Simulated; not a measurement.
**MgI2 (model structure): what the settings do to the optical spectrum**

Settings are changed, step by step, from a base run on MgI2 (model structure). The cell was made here by substitution or stacking, whether or not such a phase is known.

Program: an electronic-structure code. Level of theory: DFT, PBE, plane-wave PAW, default files, scalar-relativistic, independent-particle optical response without local fields. Results are calculated unless marked as measured.

### 1. The structure

The cell holds 3 atoms: 2 I and 1 Mg. Its edges and angles: a = 4.323 Å, b = 4.323 Å, c = 30.600 Å, α = 90.0°, β = 90.0°, γ = 60.0°. All Cd replaced by Mg in a single layer of CdI2. Vacuum lies along c. The height across the vacuum is the one that the program set for its solve, not the one typed.

### 2. Relaxation

The structure was built or cut out here, so it is relaxed before any spectrum is computed.

This step: DFT, PBE, plane-wave PAW, default files, scalar-relativistic, relaxation.

input.yaml reads:

```yaml
crystal:
  lattice:
    - [4.32305862, 0.0, 0.0]
    - [2.16152931, 3.74387859, 0.0]
    - [0.0, 0.0, 19.42214369]
  atoms:
    - { symbol: I, position: [0.66666667, 0.66666667, 0.41246465] }
    - { symbol: I, position: [0.33333333, 0.33333333, 0.58753535] }
    - { symbol: Mg, position: [0.0, 0.0, 0.49998571] }
  periodic: [true, true, false]
kpoints:
  mp_grid: { grid: [7, 7, 1] }
scf:
  occupations: { method: fermi_dirac, width: 0.05 }
hamiltonian:
  xc: pbe
  pseudopotentials: { kind: paw }
output:
  forces: true
  stress: true
relax:
  f_tol: 0.02
  max_steps: 50
  cell: {}
```

Launch:

```console
> dft run input.yaml --threads 4 --pin off --max-ram 8192MiB --backend cpu --events-out ev --progress --plain --runs-dir out
```

Numbers of over 12 decimals in the logs are rounded to 6 here.

The log of the run:

```text
[...]
F+E_penalty+E_count = -16952.81538458 eV   max|allowed force component| = 1.910e-3 eV/Å   (the final SCF, on the basis selected at the relaxed cell)
  cell:  # Å, volume = 467.6599 Å³
    - [4.200834, 0.0, 0]
    - [2.100417, 3.638029, 0]
    - [0, 0, 30.600497]
  atoms:
    - { symbol: I, position: [0.666667, 0.666667, 0.262592] }
    - { symbol: I, position: [0.333333, 0.333333, 0.372102] }
    - { symbol: Mg, position: [0, 0, 0.317347] }
[key lines of the parts left out:]
SCF converged after 6 iterations
Free energy (F): -16952.815385 eV
Fermi energy:    -4.600146 eV
P = ½ c Tr σ = 0.0384 N/m
```

The job ended after 3.4 s (4 threads of AMD EPYC 9R45, shared host; peak memory 0.83 GiB).

With the open boundary the program solves in a cell lengthened to 30.6 Å along the normal; volumes below are of that cell.

The steps of the relaxation:

```
step  energy less that of the first step (eV)  largest force component (eV/Å)  volume (Å³)
   1                                   0.0000                          0.2832       495.27
   2                                  -0.0292                          0.1019       487.85
   3                                  -0.0403                          0.0330       479.83
   4                                  -0.0454                          0.0020       467.66
  5*                                  -0.0449                          0.0019       467.66
```

Relaxation steps marked * repeat the geometry before them on a plane-wave basis chosen anew for their cell, so energy and pressure can jump there.

Forces are held to the 12 operations that the run works with; a distortion that breaks them can't arise in this run.

```
cell as run  before  after  change
      a (Å)   4.323  4.201  -2.8 %
      b (Å)   4.323  4.201  -2.8 %
```

The atoms that moved most (Å, along periodic axes as changes of fractional coordinates times the final cell, across vacuum about the mean position):

```
atom     dx     dy      dz  length
  I1  0.000  0.000   0.025   0.025
  I2  0.000  0.000  -0.025   0.025
```

The relaxed structure:

```xyz
3
Lattice="4.2008 0.0000 0.0000 2.1004 3.6380 0.0000 0.0000 0.0000 30.6005" Properties=species:S:1:pos:R:3
I     4.2008    2.4254    8.0355
I     2.1004    1.2127   11.3865
Mg    0.0000    0.0000    9.7110
```

The relaxation ends with a largest force component of 0.0019 eV/Å.

### 3. Spectrum

The spectrum is a sum over vertical transitions between filled and empty bands at the fixed density, so many empty bands are needed.

This step: DFT, PBE, plane-wave PAW, default files, scalar-relativistic, independent-particle optical response without local fields.

input.yaml reads:

```yaml
crystal:
  lattice:
    - [4.2008339643, 0.0, 0.0]
    - [2.1004169821, 3.6380289301, 0.0]
    - [0.0, 0.0, 18.35]
  atoms:
    - { symbol: I, position: [0.6666666667, 0.6666666667, 0.4086909954] }
    - { symbol: I, position: [0.3333333333, 0.3333333333, 0.5913090046] }
    - { symbol: Mg, position: [0.0, 0.0, 0.5] }
kpoints:
  mp_grid: { grid: [7, 7, 1] }
scf:
  occupations: { method: fixed }
hamiltonian:
  xc: pbe
  pseudopotentials: { kind: paw }
output:
  optics:
    e_range: [0, 20]
    de: 0.05
    sigma: 0.1
    nscf_kmesh: { grid: [15, 15, 1] }
    bands: { spectra_wanted_up_to: 20 }
```

The log of the run:

```text
[...]
Crystal: 3 atoms, lattice volume = 280.439 Å³
Basis set: ecut = 420 eV, 5407 PW (Γ)
Bands: 27, of which v1, the nominal top of the filled ones, is band 22 counted from 1 (21 counted from 0)
[...]
k-points: 8 of 49
[...]
SCF 1 converged in 9 iterations: F = -16952.815398 eV  dr2 = 3.42e-12
[...]
SCF converged after 9 iterations
Free energy (F): -16952.815398 eV
[...]
Fermi energy:    -2.354255 eV
[...]
(head of the table of spectra)
# eps_inf(xx yy zz) = 2.450543 2.450543 2.269811
# eps_inf_bands = all
# eps_inf_summed_bands(xx yy zz) = 2.435479 2.435479 2.254905
# eps_inf_completed(xx yy zz) = 2.450543 2.450543 2.269811
# k_sum = mesh_cells
# eps2_relative_error = 0.0008
# eps_inf_relative_error = 0.0042
# f_sum_n_eff(xx yy zz) = 26.745275 26.745275 26.837742 of n_electrons = 44.000000
# f_sum_n_eff_momentum_only(xx yy zz) = 15.415515 15.415515 15.373394
# n_bands = 106
# n_bands_set_by = photon_energy
# valid_up_to_ev = 26.766303
# evaluated_top_ev = 103.850000
# all_electron_strengths = true
# band_completion = completed
# lanczos_steps = 4
# wanted_up_to_ev = 20.000000
# change_inside_cells = 0.0002 (estimated)
```

Wall time 13 s (4 threads); peak memory 1.4 GiB.

Read-outs, printed or worked out from the files:

| Item | Value |
| --- | --- |
| static polarisability along x | 2.118 Å |
| onset (0.5 % absorbance, or the direct gap if higher) | 3.995 eV |
| strongest absorbance peak | 7.278 eV |
| peak absorbance | 21.80 % |
| least direct gap on the mesh | 3.995 eV |
| bands summed | 106 |
| spectra valid up to | 26.77 eV |
| program's estimate of the k-sum error in Im epsilon | 0.08 % |
| electrons in the f-sum | 26.75 |

The absorbance of the free sheet, E ∥ x or y has structure finer than the step of the table below, so its rows give means over 1 eV, whole bins alone (the curve runs from 0 to 20 eV). Peaks (eV: height): 5.2: 16.4, 5.9: 19.3, 7.3: 21.7, 8.0: 17.7.

Absorbance of the free sheet, E ∥ x or y against photon energy; means over each step:

```
photon energy (eV)  absorbance of the free sheet, E ∥ x or y (%)
                 3                                             0
                 4                                          1.41
                 5                                          10.2
                 6                                          14.6
                 7                                          17.7
                 8                                          14.7
                 9                                          7.70
                10                                          6.73
                11                                          5.58
                12                                          3.54
                13                                          3.29
                14                                          2.49
                15                                          2.91
                16                                          2.23
                17                                          2.22
                18                                          1.94
                19                                          1.59
```

### 4. Biaxial strain, x -2.0 %, y -2.0 %

How does the response follow a deformation of the cell?

Edit input.yaml of step 3 so:

```diff
@@ -2,4 +2,4 @@
   lattice:
-    - [4.2008339643, 0.0, 0.0]
-    - [2.1004169821, 3.6380289301, 0.0]
+    - [4.116817285, 0.0, 0.0]
+    - [2.0584086425, 3.5652683515, 0.0]
     - [0.0, 0.0, 18.35]
@@ -10,3 +10,3 @@
 kpoints:
-  mp_grid: { grid: [7, 7, 1] }
+  mp_grid: { grid: [8, 8, 1] }
 scf:
```

The log of the run:

```text
[...]
Crystal: 3 atoms, lattice volume = 269.333 Å³
Basis set: ecut = 420 eV, 5197 PW (Γ)
Bands: 27, of which v1, the nominal top of the filled ones, is band 22 counted from 1 (21 counted from 0)
[...]
k-points: 10 of 64
[...]
SCF 1 converged in 8 iterations: F = -16952.794986 eV  dr2 = 6.19e-12
[...]
SCF converged after 8 iterations
Free energy (F): -16952.794986 eV
[...]
Fermi energy:    -2.070449 eV
[...]
(head of the table of spectra)
# eps_inf(xx yy zz) = 2.481860 2.481860 2.301643
# eps_inf_bands = all
# eps_inf_summed_bands(xx yy zz) = 2.466477 2.466477 2.286374
# eps_inf_completed(xx yy zz) = 2.481860 2.481860 2.301643
# k_sum = mesh_cells
# eps2_relative_error = 0.0009
# eps_inf_relative_error = 0.0042
# f_sum_n_eff(xx yy zz) = 26.933482 26.933482 27.002282 of n_electrons = 44.000000
# f_sum_n_eff_momentum_only(xx yy zz) = 15.426984 15.426984 15.384768
# n_bands = 104
# n_bands_set_by = photon_energy
# valid_up_to_ev = 26.432016
# evaluated_top_ev = 103.950000
# all_electron_strengths = true
# band_completion = completed
# lanczos_steps = 4
# wanted_up_to_ev = 20.000000
# change_inside_cells = 0.0003 (estimated)
```

Wall time 12 s (4 threads); peak memory 1.4 GiB; 47 s of CPU time.

This step gave:

- static polarisability along x: 2.164 Å
- onset (0.5 % absorbance, or the direct gap if higher): 4.126 eV
- strongest absorbance peak: 7.303 eV
- peak absorbance: 22.68 %
- least direct gap on the mesh: 4.126 eV
- bands summed: 104
- spectra valid up to: 26.43 eV
- program's estimate of the k-sum error in Im epsilon: 0.09 %
- electrons in the f-sum: 26.93

The atoms keep their fractional positions in the strained cell; they aren't relaxed.

The absorbance of the free sheet has structure finer than the step of the table below, so its rows give means over 1 eV, whole bins alone (the curve runs from 0 to 20 eV). Peaks (eV: height): base run 5.2: 16.4, 5.9: 19.3, 7.3: 21.7, 8.0: 17.7; biaxial strain, x -2.0 %, y -2.0 % 5.4: 16.6, 6.0: 18.2, 7.3: 22.7, 8.2: 17.4.

The runs together. Table of absorbance of the free sheet by photon energy; means over each step:

```
photon energy (eV)  base run (%)  biaxial strain, x -2.0 %, y -2.0 % (%)
                 3             0                                       0
                 4          1.41                                   0.977
                 5          10.2                                    9.62
                 6          14.6                                    15.1
                 7          17.7                                    19.4
                 8          14.7                                    15.4
                 9          7.70                                    8.25
                10          6.73                                    6.98
                11          5.58                                    5.86
                12          3.54                                    3.80
                13          3.29                                    3.44
                14          2.49                                    2.44
                15          2.91                                    2.75
                16          2.23                                    2.31
                17          2.22                                    1.93
                18          1.94                                    2.03
                19          1.59                                    1.75
```

The static polarisability goes from 2.12 to 2.16 Å, the least direct gap goes from 3.99 to 4.13 eV, the onset goes from 3.99 to 4.13 eV and the strongest peak goes from 7.28 to 7.30 eV, at about the same cost.

### 5. Uniaxial strain, x -2.0 %

Deforming the cell changes overlaps and with them gaps and oscillator strengths.

input.yaml, the sections that differ from step 4:

```yaml
crystal:
  lattice:
    - [4.116817285, 0.0, 0.0]
    - [2.0584086425, 3.6380289301, 0.0]
    - [0.0, 0.0, 18.35]
  atoms:
    - { symbol: I, position: [0.6666666667, 0.6666666667, 0.4086909954] }
    - { symbol: I, position: [0.3333333333, 0.3333333333, 0.5913090046] }
    - { symbol: Mg, position: [0.0, 0.0, 0.5] }
output:
  optics:
    e_range: [0, 20]
    de: 0.05
    sigma: 0.1
    nscf_kmesh: { grid: [14, 14, 1] }
    bands: { spectra_wanted_up_to: 20 }
# kpoints, scf, hamiltonian: as in step 4
```

The log of the run:

```text
[...]
Crystal: 3 atoms, lattice volume = 274.830 Å³
Basis set: ecut = 420 eV, 5287 PW (Γ)
Bands: 27, of which v1, the nominal top of the filled ones, is band 22 counted from 1 (21 counted from 0)
[...]
k-points: 21 of 64
[...]
SCF 1 converged in 8 iterations: F = -16952.807933 eV  dr2 = 5.95e-12
[...]
SCF converged after 8 iterations
Free energy (F): -16952.807933 eV
[...]
Fermi energy:    -2.175693 eV
[...]
(head of the table of spectra)
# eps_inf(xx yy zz) = 2.464320 2.467194 2.285481
# eps_inf_bands = all
# eps_inf_summed_bands(xx yy zz) = 2.449148 2.451973 2.270376
# eps_inf_completed(xx yy zz) = 2.464320 2.467194 2.285481
# k_sum = mesh_cells
# eps2_relative_error = 0.0009
# eps_inf_relative_error = 0.0042
# f_sum_n_eff(xx yy zz) = 26.851542 26.854767 26.921759 of n_electrons = 44.000000
# f_sum_n_eff_momentum_only(xx yy zz) = 15.421621 15.420091 15.379110
# n_bands = 105
# n_bands_set_by = photon_energy
# valid_up_to_ev = 26.608009
# evaluated_top_ev = 104.050000
# all_electron_strengths = true
# band_completion = completed
# lanczos_steps = 4
# wanted_up_to_ev = 20.000000
# change_inside_cells = 0.0003 (estimated)
```

It took 24 s on 4 threads; peak memory 1.9 GiB.

Read-outs, printed or worked out from the files:

| Item | Value |
| --- | --- |
| static polarisability along x | 2.138 Å |
| onset (0.5 % absorbance, or the direct gap if higher) | 4.022 eV |
| strongest absorbance peak | 7.305 eV |
| peak absorbance | 22.07 % |
| least direct gap on the mesh | 4.022 eV |
| bands summed | 105 |
| spectra valid up to | 26.61 eV |
| electrons in the f-sum | 26.85 |

The atoms keep their fractional positions in the strained cell; they aren't relaxed.

The static polarisability goes from 2.12 to 2.14 Å, the least direct gap goes from 3.99 to 4.02 eV, the onset goes from 3.99 to 4.02 eV and the strongest peak goes from 7.28 to 7.31 eV, at 1.9 times the base run's time.

### 6. The ladder

Times are for 4 threads of AMD EPYC 9R45, shared host. The runs compared:

```
no.                                 run  static polarisability along x (Å)  onset (0.5 % absorbance, or the direct gap if higher) (eV)  strongest absorbance peak (eV)  time  memory (GiB)
  1                            spectrum                              2.118                                                       3.995                           7.278  13 s           1.4
  2  biaxial strain, x -2.0 %, y -2.0 %                              2.164                                                       4.126                           7.303  12 s           1.4
  3           uniaxial strain, x -2.0 %                              2.138                                                       4.022                           7.305  24 s           1.9
```

### 7. Summary of results

| Property | Result |
| --- | --- |
| static polarisability along x | 2.12 Å |
| onset (0.5 % absorbance, or the direct gap if higher) | 3.99 eV |
| strongest absorbance peak | 7.28 eV |
| peak absorbance | 21.8 % |

In words: The static polarisability moves most in “biaxial strain, x -2.0 %, y -2.0 %” (+2 %). It changes by under 1 % in “uniaxial strain, x -2.0 %”. Lines 0.1 eV wide carry a tail of absorption under the direct gap, past the threshold already at 3.93 eV. Across the runs of step 6 the static polarisability along x runs from 2.12 Å (spectrum) to 2.16 Å (biaxial strain, x -2.0 %, y -2.0 %), while the wall time spans a factor of 2.0. Excitons and phonon-assisted transitions are missing, and so are local fields; PBE gaps are as a rule too small, which pulls the onset down and the polarisability up. In the base run ε includes the program's bounded estimate of what the bands above those summed add. Spin-orbit coupling is left out although heavy atoms are present. In the base run the cell is 18.4 Å high, and the in-plane polarisability is (ε − 1) times that height over 4π; a run in another cell uses its own height.

[Logs are printed without paths, hosts, clocks, repeated set-up lines and the standing remarks that a program may print on its own settings, such as how far it seeks lower states.]

[Hosts, paths, dates, database ids (printed as entryN), source tags and the programs' standing remarks are cut or masked in the printed files.]
